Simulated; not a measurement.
# How many bands does the GW gap of InP (F-43m) need?, part 2 of 2

Wanted: a G0W0 gap for InP (F-43m) that is converged in bands and cutoff, or an estimate of the limit.

G0W0 on PBE, plane waves, PAW. Known limits of the many-body steps: not at the basis limit; no spin-orbit coupling.

So far. Step 2 (210 empty bands, screening to 150 eV): The gap on the mesh goes from 0.69 eV to 1.21 eV, a correction of +0.52 eV. Between the two edge states, bare exchange in place of the xc potential would open the gap by 5.07 eV, and correlation takes back 4.56 eV. Step 3 (453 empty bands, screening to 250 eV): Against the run with 8×8×8 mesh, 210 empty bands, screening to 150 eV, hard PAW files, the gap moves by −0.014 eV.

## 4. 849 empty bands, screening to 380 eV

Input file input.yaml:

```yaml
crystal:
  lattice:
    - [0.0, 2.93435, 2.93435]
    - [2.93435, 0.0, 2.93435]
    - [2.93435, 2.93435, 0.0]
  atoms:
    - { symbol: In, position: [0.0, 0.0, 0.0] }
    - { symbol: P, position: [0.25, 0.25, 0.25] }
kpoints:
  mp_grid: { grid: [8, 8, 8] }
hamiltonian:
  xc: pbe
  pseudopotentials: { kind: paw, source: dft }
scf:
  occupations: { method: fixed }
gw:
  n_empty_bands: 849
  ecut_chi: 380
  qp_bands: [v2, c2]
  qp_kpoints: band_edges
  screening: { model: contour_deformation }
```

Launch:

```console
dft run input.yaml --threads 3 --pin off --max-ram 92160MiB --backend cuda --events-out ev --progress --plain --runs-dir out --devices 1 --max-vram 13GiB
```

Numbers of over 12 decimals in the logs are rounded to 6 here.

Output:

```text
GPUs: using 1 of 1 available (devices: 1).
[...]
GPU FFT provider: cuFFT
GPU libraries: cuBLAS 13.8.2, cuFFT 12.4.0, cuSOLVER 12.3.4
Crystal: 2 atoms, lattice volume = 50.532 Å³
Basis set: ecut = 710 eV, 2109 PW (Γ)
Bands: 17, of which v1, the nominal top of the filled ones, is band 13 counted from 1 (12 counted from 0)
Symmetry: 24 space group operations
[...]
k-points: 29 of 512 (time reversal used)
[...]
27    15     11.0535    -8.1371    -4.3347   -12.4621  0.7538    11.0439    11.0439  root
    28    12      5.0181   -15.3199     2.2094   -12.3682  0.7043     4.2914     4.2758  root ?
    28    13      5.0609   -14.6379     2.0647   -11.8416  0.7086     4.3406     4.3293  root ?
    28    14     12.2432    -6.9487    -4.3884   -11.2294  0.7439    12.1361    12.1356  root
    28    15     12.3175    -9.0174    -5.0944   -14.2075  0.7191    12.4136    12.4132  root
[key lines of the parts left out:]
SCF converged after 7 iterations
Free energy (F): -9723.362791 eV
Fermi energy:    7.951817 eV
```

It took 7.8 min on 1 × NVIDIA H100 80GB HBM3 (shared by 6 runs) with 3 threads of AMD EPYC 7R13 (Zen 3), shared host; peak memory 6.8 GiB; 14 min of CPU time.

Numbers from this step:

| Quantity | Value |
| --- | --- |
| bands summed | 862 |
| RPA ε∞ on this mesh (eigenvalues) | 14.25, 14.25, 14.25 |
| plane waves in the screening matrix | 869 |
| G0W0 gap on the mesh | 1.193 eV |
| k of the valence top | 0, 0, 0 |
| k of the conduction bottom | 0, 0, 0 |
| starting gap on the mesh | 0.6931 eV |
| least direct G0W0 gap on the computed points | 1.193 eV |

Against the run with 8×8×8 mesh, 453 empty bands, screening to 250 eV, hard PAW files, the gap moves by −0.003 eV.

## 5. Changing the k mesh: 10×10×10 mesh, 210 empty bands, screening to 150 eV, hard PAW files

Only the mesh changes. It samples the long-range screening, which converges on its own terms. Bands and cutoff differ from the step before, so it is read against an earlier run that matches them.

Edit input.yaml of step 4 so:

```diff
@@ -9,3 +9,3 @@
 kpoints:
-  mp_grid: { grid: [8, 8, 8] }
+  mp_grid: { grid: [10, 10, 10] }
 hamiltonian:
@@ -16,4 +16,4 @@
 gw:
-  n_empty_bands: 849
-  ecut_chi: 380
+  n_empty_bands: 210
+  ecut_chi: 150
   qp_bands: [v2, c2]
```

Output:

```text
GPUs: using 1 of 1 available (devices: 1).
[...]
GPU FFT provider: cuFFT
GPU libraries: cuBLAS 13.8.2, cuFFT 12.4.0, cuSOLVER 12.3.4
Crystal: 2 atoms, lattice volume = 50.532 Å³
Basis set: ecut = 710 eV, 2109 PW (Γ)
Bands: 17, of which v1, the nominal top of the filled ones, is band 13 counted from 1 (12 counted from 0)
Symmetry: 24 space group operations
[...]
k-points: 47 of 1000 (time reversal used)
[...]
34    13      6.5577   -15.7432     1.5890   -13.5769  0.7386     5.9572     5.9804  root ?
[...]
46    12      5.0722   -15.3199     2.3056   -12.4043  0.7102     4.4258     4.4622  root
    46    13      5.1079   -14.6894     2.1676   -11.9140  0.7142     4.4637     4.5001  root
    46    14     11.7426    -6.9206    -4.1793   -11.0788  0.7573    11.7215    11.7215  root
    46    15     11.9782    -8.6033    -4.6930   -13.4836  0.7368    12.1669    12.1655  root
[key lines of the parts left out:]
SCF converged after 7 iterations
Free energy (F): -9723.364482 eV
Fermi energy:    7.950568 eV
```

Elapsed: 1.9 min, on 1 × NVIDIA H100 80GB HBM3 (shared by 6 runs) with 3 threads; peak memory 2.1 GiB.

This step gave:

```
bands summed                                 : 223
RPA ε∞ on this mesh (eigenvalues)            : 12.10, 12.10, 12.10
plane waves in the screening matrix          : 181
G0W0 gap on the mesh                         : 1.224 eV
k of the valence top                         : 0, 0, 0
k of the conduction bottom                   : 0, 0, 0
starting gap on the mesh                     : 0.6935 eV
least direct G0W0 gap on the computed points : 1.224 eV
```

Against the run with 8×8×8 mesh, 210 empty bands, screening to 150 eV, hard PAW files, the gap moves by +0.014 eV.

## 6. Convergence and cost

Times are wall times on 1 × NVIDIA H100 80GB HBM3 (shared by 6 runs) with 3 threads of AMD EPYC 7R13 (Zen 3), shared host. The host was busy with other work, so they are no guide to cost.

```csv
mesh,files,frequency,bands summed,cutoff (eV),start (eV),G0W0 (eV),time,host memory (GiB)
8×8×8,hard PAW,contour deformation,223,150,0.693,1.210,55 s,1.7
8×8×8,hard PAW,contour deformation,466,250,0.693,1.196,2.6 min,3.1
8×8×8,hard PAW,contour deformation,862,380,0.693,1.193,7.8 min,6.8
10×10×10,hard PAW,contour deformation,223,150,0.693,1.224,1.9 min,2.1
```

How the two edges are built up, in eV (the quasiparticle level is the starting level plus Σx plus Σc less Vxc):

```csv
run,edge,start,Σx,Σc,Vxc,Z,QP
223 bands,valence top,7.95,-16.58,1.03,-15.07,0.74,7.47
223 bands,conduction bottom,8.64,-10.52,-3.53,-14.08,0.77,8.68
466 bands,valence top,7.95,-16.58,0.94,-15.07,0.74,7.39
466 bands,conduction bottom,8.64,-10.52,-3.63,-14.08,0.77,8.58
862 bands,valence top,7.95,-16.58,0.91,-15.07,0.74,7.35
862 bands,conduction bottom,8.64,-10.52,-3.66,-14.08,0.77,8.55
```

## 7. Outcome

* 223 bands, 150 eV: 1.210 eV
* 466 bands, 250 eV: 1.196 eV
* 862 bands, 380 eV: 1.193 eV
* mesh and start: 8×8×8, PBE

**Reading.** From 223 to 862 bands the gap moves by −0.02 eV while the time grows 8.5-fold. Σc changes by −0.12 eV at the valence top and −0.13 eV at the conduction bottom, so the levels themselves move more than the gap between them. On the 10×10×10 mesh in place of 8×8×8 the gap differs by +0.01 eV, of which +0.0004 eV is already in the start. Gaps are over the mesh's points; an edge off the mesh would be missed. The many-body steps are scalar-relativistic: spin-orbit coupling is not in them. The program marks a band-edge row as in doubt, so the gap is less sure than its digits.

[Paths, hosts, dates, memory and timing lines, banners, echoed tables and standing remarks are left out of the program output.]

[Logs are printed without paths, hosts, clocks, repeated set-up lines and the standing remarks that a program may print on its own settings, such as how far it seeks lower states.]

[Runs of the session that timed out or met a known fault of the program may be left out.]

[Cells called generated may have been cut or substituted from an entry of the Crystallography Open Database or the Materials Project.]

[Hosts, paths, dates, database ids (printed as entryN), source tags and the programs' standing remarks are cut or masked in the printed files.]
